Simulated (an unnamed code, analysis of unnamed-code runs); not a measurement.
# AlN (P6_3mc): V_Al-O_N, q = −1

Aim: the structure, spin and electronic states of V_Al-O_N in AlN (P6_3mc) with charge −1. The model is a cell of 192 host atoms with 1 site emptied and 1 O put on a site of the host.

Main program and level: unnamed code; plane-wave PAW DFT, PBE; relaxation and single points of a defect supercell at fixed charge in a uniform background.

## 1. Starting point

The cell holds 191 atoms: 95 Al, 95 N and 1 O. Its edges and angles: a = 12.521 Å, b = 12.521 Å, c = 15.054 Å, α = 90.0°, β = 90.0°, γ = 120.0°. It derives from AlN (space group P6_3mc). Nearest the centre at fractional (0.417, 0.333, 0.499): N114 at 1.90 Å, O55 at 1.90 Å, N66 at 1.90 Å, N67 at 1.92 Å, Al109 at 3.09 Å, Al50 at 3.09 Å, Al62 at 3.09 Å, Al113 at 3.09 Å. The cell carries charge −1.

Known beforehand: the electronic dielectric constant, (4.48, 4.48, 4.70), and the static one, (8.29, 8.29, 9.84), from a response run on this crystal (DFPT, PBE) at that run's own cell.

The cell's shortest repeat is 12.5 Å.

Spin is on, and the cell's moment is fixed at 1 μB.

## 2. Geometry, PBE

Each atom starts 0.05 Å or so off its site in a random direction: a symmetric start keeps its symmetry, and would miss off-centre moves and Jahn–Teller distortions. Forces are taken at the zone centre alone. The cell holds 1 electron more than the neutral one, with a uniform background that keeps it neutral on the whole. The electron count is odd, so at least one spin is unpaired; this run locks the moment at 1 μB.

The input, qm1_M1.relax_smeared/input.yaml:

```yaml
crystal:
  lattice:
    - [3.13022621, 0.0, 0.0]
    - [-1.56511311, 2.71085542, 0.0]
    - [0.0, 0.0, 5.01798041]
  atoms:
    - { symbol: Al, position: [0.66666667, 0.33333333, 0.49722245] }
    - { symbol: Al, position: [0.33333333, 0.66666667, 0.99722245] }
    - { symbol: "N", position: [0.33333333, 0.66666667, 0.37877755] }
    - { symbol: "N", position: [0.66666667, 0.33333333, 0.87877755] }
  supercell: [4, 4, 3]
  defects: [{ vacancy: 64 }, { substitution: { at: 54, symbol: O } }]
total_charge: -1
basis:
  ecutwfc: 420
  xc_grid: 2
hamiltonian:
  xc: pbe
kpoints:
  mp_grid: { grid: [1, 1, 1] }
magnetization:
  spin_polarized: true
  initial_magnetization: 1
  spin_locking: { lock_magnetization: hard }
scf:
  occupations: { method: fermi_dirac, width: 0.01 }
  max_iter: 80
output:
  forces: true
  charged_corrections:
    epsilon: [4.48, 4.48, 4.7]
    static_epsilon: [8.29, 8.29, 9.84]
    defect_position: [0.416667, 0.333333, 0.499]
relax:
  f_tol: 0.01
  max_steps: 80
  random_displacement: { amplitude: 0.05, seed: 7 }
checkpoint:
  write: "../qm1_M1.relax_smeared.run"
  compress: false
  write_wavefunctions: true
  write_every: 100000
```

Launch:

```console
dft run input.yaml --threads 4 --pin off --max-ram 18841MiB --backend cpu --events-out ev --progress --plain --runs-dir out
```

Numbers of over 12 decimals in the logs are rounded to 6 here.

Log:

```text
[... repeated set-up lines and file paths are left out, and long positions are rounded to six places ...]
Engine: dft, aarch64-unknown-linux-gnu
Pseudopotentials: kind: paw
Pseudopotential: Al, paw, valence charge 3, recommended cutoff 420 eV (normal), Al.paw
Pseudopotential: N, paw, valence charge 5, recommended cutoff 420 eV (normal), N.paw
Pseudopotential: O, paw, valence charge 6, recommended cutoff 420 eV (normal), O.paw
Functional definition: PBE
  parameter kappa = 0.804
  parameter beta = 0.066725
  exchange = pbe_x(kappa = kappa, mu = beta*pi^2/3)
  correlation = pbe_c(beta = beta)
Crystal: 191 atoms, lattice volume = 2043.865 Å³
Basis set: ecut = 420 eV, 39903 PW (Γ), exchange–correlation on 180×180×216 points (8 copies of the dense FFT grid, shifted against one another)
Bands: 575, of which v1, the nominal top of the filled ones, is band 384 counted from 1 (383 counted from 0)
Symmetry: 1 space group operations
k-points: 1
Non-local potential: Al, projectors of the file, l = 0: 2, l = 1: 2, l = 2: 1
Non-local potential: N, projectors of the file, l = 0: 2, l = 1: 2, l = 2: 1
Non-local potential: O, projectors of the file, l = 0: 2, l = 1: 2, l = 2: 1
PAW form: soft (Blöchl's): semilocal exchange-correlation on the pseudo side does not see the compensation charge
PAW one-centre angular grid: Al, 110 points (default); XC on 64 Gauss nodes
PAW one-centre angular grid: N, 110 points (default); XC on 64 Gauss nodes
PAW one-centre angular grid: O, 110 points (default); XC on 64 Gauss nodes
Initial density: superposition of atomic densities (chi_scale 0.1, normalization cell, long waves kept (reshape's long-wave potential 0.35 eV rms))
Starting moments: Σ|m| = 1 μB on 191 of 191 sites
Initial wavefunctions: pseudopotential atomic-orbital guess
Functional: x = pbe(κ = 0.804, μ = 0.219515), c = pbe(β = 0.066725)
SCF iter   1: F=—  HF=-88486.173001 eV  |F-HF|=—  |Δ(HF+E_count)|=         —  Δρ=6.93e-2 (↑6.76e-2 ↓6.93e-2)  dr2=4.80e2  dr2_m=7.23e-1  M=1.000 μB ∫|m|=1.027 μB  β_m=0.30  ethr=3.10e-3  ⟨swp⟩=6.0  Hψ=4996  notcnv=0  defer=132
preconditioner: auto → Resta (q_TF=auto, 2.317 Å⁻¹)  ε∞=3.6  [insulator: Δε(μ)=0.401 eV  Ē_g=13.998 eV  σ=0.010 eV  W_gap=1.00  n_scr=436 (ndim 8)  ℏωp=22.7 eV  f_vac=0.000  D(μ)=0.00/eV (n_scr^D=0)  ε∞_Penn≈3.6]
spin=Collinear: Resta preconditioning applied to the charge; magnetization (m = ρ↑ − ρ↓) channel mixes plain (no charge-response kernel on spin).
SCF iter   2: F=—  HF=-88380.262357 eV  |F-HF|=—  |Δ(HF+E_count)|=    1.06e2  Δρ=3.32e-2 (↑3.21e-2 ↓3.32e-2)  dr2=1.08e2  dr2_m=3.58e-1  M=1.000 μB ∫|m|=1.048 μB  β_m=0.41  ethr=3.10e-3  ⟨swp⟩=2.5  Hψ=2111  notcnv=0  defer=364
SCF iter   3: F=—  HF=-88354.380255 eV  |F-HF|=—  |Δ(HF+E_count)|=    2.59e1  Δρ=1.84e-2 (↑1.57e-2 ↓1.84e-2)  dr2=1.74e1  dr2_m=3.59e-1  M=1.000 μB ∫|m|=1.102 μB  β_m=0.47  ethr=3.10e-3  ⟨swp⟩=2.0  Hψ=2106  notcnv=0  defer=368
SCF iter   4: F=—  HF=-88352.815155 eV  |F-HF|=—  |Δ(HF+E_count)|=    1.57e0  Δρ=1.16e-2 (↑8.73e-3 ↓1.16e-2)  dr2=7.11e0  dr2_m=1.63e-1  M=1.000 μB ∫|m|=1.099 μB  β_m=0.50  ethr=2.27e-3  ⟨swp⟩=3.0  Hψ=2102  notcnv=0  defer=368
SCF iter   5: F=—  HF=-88352.453119 eV  |F-HF|=—  |Δ(HF+E_count)|=   3.62e-1  Δρ=7.86e-3 (↑3.77e-3 ↓7.86e-3)  dr2=3.03e0  dr2_m=1.72e-1  M=1.000 μB ∫|m|=1.148 μB  β_m=0.44  ethr=9.28e-4  ⟨swp⟩=3.0  Hψ=1572  notcnv=0  defer=368
SCF iter   6: F=—  HF=-88352.303075 eV  |F-HF|=—  |Δ(HF+E_count)|=   1.50e-1  Δρ=6.08e-3 (↑1.56e-3 ↓6.08e-3)  dr2=1.60e0  dr2_m=1.34e-1  M=1.000 μB ∫|m|=1.121 μB  β_m=0.37  ethr=3.95e-4  ⟨swp⟩=2.5  Hψ=2097  notcnv=0  defer=368
SCF iter   7: F=—  HF=-88352.227749 eV  |F-HF|=—  |Δ(HF+E_count)|=   7.53e-2  Δρ=3.80e-3 (↑8.14e-4 ↓3.80e-3)  dr2=5.27e-1  dr2_m=6.65e-2  M=1.000 μB ∫|m|=1.121 μB  β_m=0.42  ethr=2.09e-4  ⟨swp⟩=2.0  Hψ=1362  notcnv=0  defer=368
SCF iter   8: F=—  HF=-88352.264067 eV  |F-HF|=—  |Δ(HF+E_count)|=   3.63e-2  Δρ=5.97e-3 (↑5.72e-4 ↓5.97e-3)  dr2=1.44e0  dr2_m=1.55e-1  M=1.000 μB ∫|m|=1.134 μB  β_m=0.35  ethr=6.88e-5  ⟨swp⟩=2.0  Hψ=1367  notcnv=0  defer=368  recentre
SCF iter   9: F=—  HF=-88352.238590 eV  |F-HF|=—  |Δ(HF+E_count)|=   2.55e-2  Δρ=3.06e-3 (↑3.65e-4 ↓3.06e-3)  dr2=3.53e-1  dr2_m=4.21e-2  M=1.000 μB ∫|m|=1.106 μB  β_m=0.44  ethr=6.88e-5  ⟨swp⟩=2.0  Hψ=1350  notcnv=0  defer=368
SCF iter  10: F=—  HF=-88352.242643 eV  |F-HF|=—  |Δ(HF+E_count)|=   4.05e-3  Δρ=2.63e-3 (↑1.39e-4 ↓2.63e-3)  dr2=2.64e-1  dr2_m=3.19e-2  M=1.000 μB ∫|m|=1.102 μB  β_m=0.40  ethr=4.60e-5  ⟨swp⟩=2.0  Hψ=793  notcnv=0  defer=368
SCF iter  11: F=—  HF=-88352.240383 eV  |F-HF|=—  |Δ(HF+E_count)|=   2.26e-3  Δρ=9.22e-4 (↑7.74e-5 ↓9.22e-4)  dr2=3.34e-2  dr2_m=3.85e-3  M=1.000 μB ∫|m|=1.094 μB  β_m=0.56  ethr=3.44e-5  ⟨swp⟩=1.0  Hψ=782  notcnv=0  defer=368
SCF iter  12: F=—  HF=-88352.240420 eV  |F-HF|=—  |Δ(HF+E_count)|=   3.76e-5  Δρ=2.86e-4 (↑3.90e-5 ↓2.86e-4)  dr2=2.95e-3  dr2_m=3.78e-4  M=1.000 μB ∫|m|=1.094 μB  β_m=0.66  ethr=4.36e-6  ⟨swp⟩=1.5  Hψ=783  notcnv=0  defer=368
SCF iter  13: F=—  HF=-88352.240492 eV  |F-HF|=—  |Δ(HF+E_count)|=   7.14e-5  Δρ=3.61e-4 (↑1.99e-5 ↓3.61e-4)  dr2=4.82e-3  dr2_m=6.13e-4  M=1.000 μB ∫|m|=1.095 μB  β_m=0.66  ethr=3.84e-7  ⟨swp⟩=2.0  Hψ=787  notcnv=0  defer=368
SCF iter  14: F=—  HF=-88352.240470 eV  |F-HF|=—  |Δ(HF+E_count)|=   2.13e-5  Δρ=2.32e-4 (↑6.64e-6 ↓2.32e-4)  dr2=2.05e-3  dr2_m=2.48e-4  M=1.000 μB ∫|m|=1.095 μB  β_m=0.40  ethr=3.84e-7  ⟨swp⟩=1.0  Hψ=782  notcnv=0  defer=368
SCF iter  15: F=—  HF=-88352.239722 eV  |F-HF|=—  |Δ(HF+E_count)|=   7.48e-4  Δρ=5.72e-5 (↑2.10e-6 ↓5.72e-5)  dr2=1.22e-4  dr2_m=1.52e-5  M=1.000 μB ∫|m|=1.095 μB  β_m=0.35  ethr=2.67e-7  ⟨swp⟩=1.5  Hψ=784  notcnv=0  defer=368
SCF iter  16: F=—  HF=-88352.239721 eV  |F-HF|=—  |Δ(HF+E_count)|=   1.22e-6  Δρ=2.42e-5 (↑1.20e-6 ↓2.42e-5)  dr2=2.14e-5  dr2_m=2.73e-6  M=1.000 μB ∫|m|=1.095 μB  β_m=0.60  ethr=1.60e-8  ⟨swp⟩=1.0  Hψ=782  notcnv=0  defer=368
SCF iter  17: F=—  HF=-88352.239720 eV  |F-HF|=—  |Δ(HF+E_count)|=   2.26e-7  Δρ=5.98e-6 (↑7.49e-7 ↓5.98e-6)  dr2=1.24e-6  dr2_m=1.77e-7  M=1.000 μB ∫|m|=1.095 μB  β_m=0.73  ethr=3.26e-10  ⟨swp⟩=2.0  Hψ=2521  notcnv=0
SCF iter  18: F=—  HF=-88352.239720 eV  |F-HF|=—  |Δ(HF+E_count)|=  7.57e-10  Δρ=3.44e-6 (↑4.40e-7 ↓3.44e-6)  dr2=4.51e-7  dr2_m=5.50e-8  M=1.000 μB ∫|m|=1.095 μB  β_m=0.60  ethr=1.61e-10  ⟨swp⟩=2.5  Hψ=1927  notcnv=0
SCF iter  19: F=-88352.239720 eV  HF=-88352.239720 eV  |F-HF|=2.30e-9  |Δ(HF+E_count)|=   7.00e-9  Δρ=2.69e-7 (↑1.25e-7 ↓2.69e-7)  dr2=3.14e-9  dr2_m=2.71e-10  M=1.000 μB ∫|m|=1.095 μB  ethr=5.89e-11  ⟨swp⟩=2.0  Hψ=1739  notcnv=0
[...]
relax step   4: F+E_penalty+E_count = -88358.32905387 eV  Δ(F+E_penalty+E_count) = -1.869e-2 eV  max|allowed force component| = 1.507e-1 eV/Å  Δτ_max = 0.0396 Å  (14 SCF iters, dr2 threshold 9.86e-6 eV, accepted)
relax step   5: F+E_penalty+E_count = -88358.33560937 eV  Δ(F+E_penalty+E_count) = -6.556e-3 eV  max|allowed force component| = 5.778e-2 eV/Å  Δτ_max = 0.0159 Å  (15 SCF iters, dr2 threshold 1.72e-6 eV, accepted)
relax step   6: F+E_penalty+E_count = -88358.33627743 eV  Δ(F+E_penalty+E_count) = -6.681e-4 eV  max|allowed force component| = 1.517e-2 eV/Å  Δτ_max = 0.0055 Å  (12 SCF iters, dr2 threshold 4.91e-7 eV, accepted)
SCF iter   1: F=—  HF=-88358.337140 eV  |F-HF|=—  |Δ(HF+E_count)|=         —  Δρ=2.36e-4 (↑2.13e-5 ↓2.36e-4)  dr2=2.26e-3  dr2_m=2.57e-4  M=1.000 μB ∫|m|=1.092 μB  β_m=0.30  ethr=1.08e-6  ⟨swp⟩=4.0  Hψ=2464  notcnv=0  defer=368
SCF iter   2: F=—  HF=-88358.337994 eV  |F-HF|=—  |Δ(HF+E_count)|=   8.54e-4  Δρ=1.18e-3 (↑5.00e-5 ↓1.18e-3)  dr2=5.75e-2  dr2_m=6.11e-3  M=1.000 μB ∫|m|=1.093 μB  β_m=0.18  ethr=2.95e-7  ⟨swp⟩=2.0  Hψ=1906  notcnv=0  defer=368  recentre
SCF iter   3: F=—  HF=-88358.337100 eV  |F-HF|=—  |Δ(HF+E_count)|=   8.95e-4  Δρ=3.05e-5 (↑1.68e-5 ↓3.05e-5)  dr2=5.05e-5  dr2_m=4.38e-6  M=1.000 μB ∫|m|=1.092 μB  β_m=0.42  ethr=2.95e-7  ⟨swp⟩=2.0  Hψ=1364  notcnv=0  defer=368
SCF iter   4: F=—  HF=-88358.336392 eV  |F-HF|=—  |Δ(HF+E_count)|=   7.08e-4  Δρ=2.31e-4 (↑9.52e-6 ↓2.31e-4)  dr2=2.30e-3  dr2_m=2.39e-4  M=1.000 μB ∫|m|=1.092 μB  β_m=0.42  ethr=6.59e-9  ⟨swp⟩=2.5  Hψ=1398  notcnv=0  defer=368
SCF iter   5: F=—  HF=-88358.336353 eV  |F-HF|=—  |Δ(HF+E_count)|=   3.87e-5  Δρ=1.19e-5 (↑3.43e-6 ↓1.19e-5)  dr2=6.33e-6  dr2_m=7.09e-7  M=1.000 μB ∫|m|=1.092 μB  β_m=0.61  ethr=6.59e-9  ⟨swp⟩=2.0  Hψ=1364  notcnv=0  defer=368
SCF iter   6: F=—  HF=-88358.336353 eV  |F-HF|=—  |Δ(HF+E_count)|=   8.57e-8  Δρ=9.68e-6 (↑1.29e-6 ↓9.68e-6)  dr2=4.10e-6  dr2_m=4.46e-7  M=1.000 μB ∫|m|=1.092 μB  β_m=0.69  ethr=8.26e-10  ⟨swp⟩=2.0  Hψ=787  notcnv=0  defer=368
SCF iter   7: F=—  HF=-88358.336353 eV  |F-HF|=—  |Δ(HF+E_count)|=   5.11e-8  Δρ=2.33e-6 (↑5.93e-7 ↓2.33e-6)  dr2=2.20e-7  dr2_m=2.30e-8  M=1.000 μB ∫|m|=1.092 μB  β_m=0.63  ethr=5.34e-10  ⟨swp⟩=1.5  Hψ=785  notcnv=0  defer=368
SCF iter   8: F=—  HF=-88358.336353 eV  |F-HF|=—  |Δ(HF+E_count)|=   2.26e-9  Δρ=2.04e-6 (↑1.77e-7 ↓2.04e-6)  dr2=1.67e-7  dr2_m=1.91e-8  M=1.000 μB ∫|m|=1.092 μB  β_m=0.75  ethr=1.30e-11  ⟨swp⟩=3.0  Hψ=2237  notcnv=0
SCF iter   9: F=-88358.336353 eV  HF=-88358.336353 eV  |F-HF|=3.51e-9  |Δ(HF+E_count)|=  9.75e-10  Δρ=3.15e-7 (↑8.18e-8 ↓3.15e-7)  dr2=4.55e-9  dr2_m=4.25e-10  M=1.000 μB ∫|m|=1.092 μB  ethr=1.30e-11  ⟨swp⟩=1.5  Hψ=1943  notcnv=0
SCF 7 converged in 9 iterations: F = -88358.336353 eV  dr2 = 4.55e-9
relax step   7: F+E_penalty+E_count = -88358.33635277 eV  Δ(F+E_penalty+E_count) = -7.534e-5 eV  max|allowed force component| = 4.265e-3 eV/Å  Δτ_max = 0.0017 Å  (9 SCF iters, accepted)
NSCF: frozen V_eff on 1 k-points
the band table was solved once a step of the walk had ended and its energy, with any forces and stress, was formed, with the checks that follow a solve (5167 applications of the Hamiltonian). They found nothing against the state; [...]
SCF converged after 9 iterations
Stability checked in part: among states of this total moment the steps that led to this state did not find it unstable. No probe was made; neither looks for a lower state of another moment (fixed_total_moment; see scf.lower_state_search)
Magnetization: 1.0000 μB (384.0000 up, 383.0000 down)
Absolute magnetization: 1.0945 μB (∫|ρ↑−ρ↓|, with the PAW one-centre terms)
Spin contamination: 0.0038 ħ² per cell (⟨S²⟩ above its minimum at these occupations)
Per-site moments (μB) at R_I (Å): [(-4.5650673502780864e-7, 0.784299), (-3.3467595472674475e-6, 0.781381), (0.000636707, 0.783947), [... 188 left out ...]
Free energy (F): -88358.336353 eV
Harris-Foulkes:  -88358.336353 eV  (|F-HF|=3.51e-9)
Internal energy: -88358.325463 eV  (E = F + TS)
E sigma→0 (E₀):  -88358.330908 eV
Entropy (-TS):   -0.010890 eV (-0.057 meV/atom)
Fermi energy:    7.965329 (↑ 9.252602, ↓ 7.965329) eV
--- Per-component energies (eV) ---
  E_band       = 1260.326960
  E_kinetic    = 15270.210542
  E_local      = -22074.649285  (includes V_loc(G=0)·N_el)
  E_nonlocal   = 5299.067813
  E_hartree    = 7668.385821
  E_xc         = -9736.140991
  E_vxc        = -10334.760442  (∫ρ·V_xc dr)
  E_paw        = -56689.047500  (= ΣΔE_a)
  E_vpaw       = -2236.325528  (= ΣTr[D̂ρ^β])
  E_aug_tail   = 0.011803  (compensation charges beyond the density's cutoff)
  E_ewald      = -28096.163665
  E_smearing   = -0.010890  (= −TS)
  E_closure    = 0.000000  (closes the sum)
  E_deformation_potential = -16.723448  (in the stress; not in F)
  Σ components = -88358.336353   (vs F -88358.336353, Δ=0.00e0)
--- Forces (eV/Å), atoms counted from 1 ---
  atom   1  Al     0.00053633    -0.00005589    -0.00048913
  atom   2  Al     0.00000837    -0.00092649    -0.00036281
  [... 47 atoms left out ...]
  atom  50  Al     0.00043911    -0.00081709     0.00040310
  [... 3 atoms left out ...]
  atom  54  Al     0.00040621    -0.00151055     0.00001748
  atom  55  O     -0.00050776     0.00052031     0.00013441
  [... 6 atoms left out ...]
  atom  62  Al     0.00167052    -0.00087336    -0.00426168
  [... 2 atoms left out ...]
  atom  65  Al    -0.00028913     0.00034675     0.00090734
  atom  66  N      0.00006336    -0.00055652     0.00160610
  atom  67  N     -0.00187117     0.00049666     0.00142265
  [... 41 atoms left out ...]
  atom 109  Al     0.00136863     0.00043917     0.00368414
  [... 3 atoms left out ...]
  atom 113  Al     0.00136642     0.00062546    -0.00093064
  atom 114  N     -0.00053636    -0.00030669    -0.00001742
  [... 77 atoms left out ...]
  max |Σ_I F_I| component: 5.87e-4 eV/Å
--- Charged-cell corrections in eV (Makov–Payne, q = -1.000 e, ε = [8.290, 8.290, 9.840]) ---
  F (periodic)     = -88358.336353  (uncorrected; the corrections below are reported, never added to it)
  E_corr1          = +0.183041  (monopole, q²α_M/2ε̄L, of the cell on which ε is isotropic)
  F Makov-Payne    = -88358.153312  (F + E_corr1; no measured alignment; for a localised charge, not one spread in a band: unchecked)
  no potential alignment in this run, which stands beside a crystal: run the host's input off dft write-host-input, and read the two finished runs by dft place-levels (neither reads a slab, a wire or a sheet, whose cell leaves a vacuum)
--- Band table (eV) ---
  k-point 0 ↑: bands = ["-11.1128", "-8.2084", "-7.8191", "-7.7822", [... 567 left out ...] "17.2725", "17.3195", "17.4515", "17.4565"]
  k-point 0 ↓: bands = ["-11.1122", "-8.2059", "-7.8178", "-7.7763", [... 567 left out ...] "17.2834", "17.3255", "17.4542", "17.4575"]
--- Relaxed structure (7 steps of the walk, 7 accepted, 0 SCFs on fresh bases) ---
  F+E_penalty+E_count = -88358.33635277 eV   max|allowed force component| = 4.265e-3 eV/Å
  atoms:
    - { symbol: Al, position: [0.166901, 0.083534, 0.165460] }
    - { symbol: Al, position: [0.083991, 0.167496, 0.331947] }
    [... 47 atoms left out ...]
    - { symbol: Al, position: [0.333190, 0.166276, 0.331702] }
    [... 3 atoms left out ...]
    - { symbol: Al, position: [0.334566, 0.169002, 0.666812] }
    - { symbol: O, position: [0.320825, 0.141528, 0.452791] }
    [... 6 atoms left out ...]
    - { symbol: Al, position: [0.333986, 0.416947, 0.333725] }
    [... 2 atoms left out ...]
    - { symbol: Al, position: [0.334627, 0.416592, 0.665092] }
    - { symbol: N, position: [0.325027, 0.426272, 0.455519] }
    - { symbol: N, position: [0.416788, 0.333391, 0.643945] }
    [... 41 atoms left out ...]
    - { symbol: Al, position: [0.583037, 0.416934, 0.333671] }
    [... 3 atoms left out ...]
    - { symbol: Al, position: [0.582117, 0.416604, 0.665132] }
    - { symbol: N, position: [0.601416, 0.426297, 0.455521] }
    [... 77 atoms left out ...]
```

Run time: 9 min. Hardware: 4 threads of Arm Neoverse V2, shared host; peak memory 6.3 GiB.

Relaxation path:

| step | energy less that of the first step (eV) | largest force component (eV/Å) |
| --- | --- | --- |
| 1 | 0.0000 | 2.2810 |
| 2 | -4.3668 | 1.3118 |
| 3 | -6.0706 | 0.3609 |
| 4 | -6.0893 | 0.1507 |
| 5 | -6.0959 | 0.0578 |
| 6 | -6.0966 | 0.0152 |
| 7 | -6.0966 | 0.0043 |

The atoms that moved most (Å, from the sites as typed, ahead of the random displacement):

| atom | dx | dy | dz | length |
| --- | --- | --- | --- | --- |
| O55 | 0.000 | -0.274 | -0.103 | 0.293 |
| N67 | 0.000 | -0.001 | 0.266 | 0.266 |
| N114 | 0.165 | 0.103 | -0.062 | 0.204 |
| N66 | -0.165 | 0.103 | -0.062 | 0.204 |
| Al68 | 0.000 | 0.005 | -0.092 | 0.092 |
| N59 | 0.000 | -0.040 | 0.032 | 0.051 |
| N118 | 0.034 | 0.022 | 0.023 | 0.047 |
| N70 | -0.033 | 0.022 | 0.023 | 0.046 |

The largest force component ends at 0.0043 eV/Å, within the tolerance of 0.01 eV/Å. The energy fell by 6.10 eV, counted from the randomly displaced start.

Neighbours of the ideal centre at the end:

| atom | distance (Å) |
| --- | --- |
| N66 | 2.106 |
| N114 | 2.108 |
| N67 | 2.182 |
| O55 | 2.193 |
| Al62 | 3.073 |
| Al109 | 3.074 |
| Al65 | 3.076 |
| Al113 | 3.078 |
| Al54 | 3.091 |
| N64 | 3.093 |
| Al50 | 3.102 |
| Al17 | 3.110 |
| Al112 | 3.112 |
| Al76 | 3.123 |
| Al124 | 3.124 |

(Part 1 of 2 ends here.)

[Logs are printed without paths, hosts, clocks, repeated set-up lines and the standing remarks that a program may print on its own settings, such as how far it seeks lower states.]

[Hosts, paths, dates, database ids (printed as entryN), source tags and the programs' standing remarks are cut or masked in the printed files.]

[A defect's name tells the site on which it was built; relaxed atoms can leave that site.]

[For some hosts the program warned that the k-mesh of the response run may be too coarse for force constants and the static dielectric constant; such warnings are not shown here.]
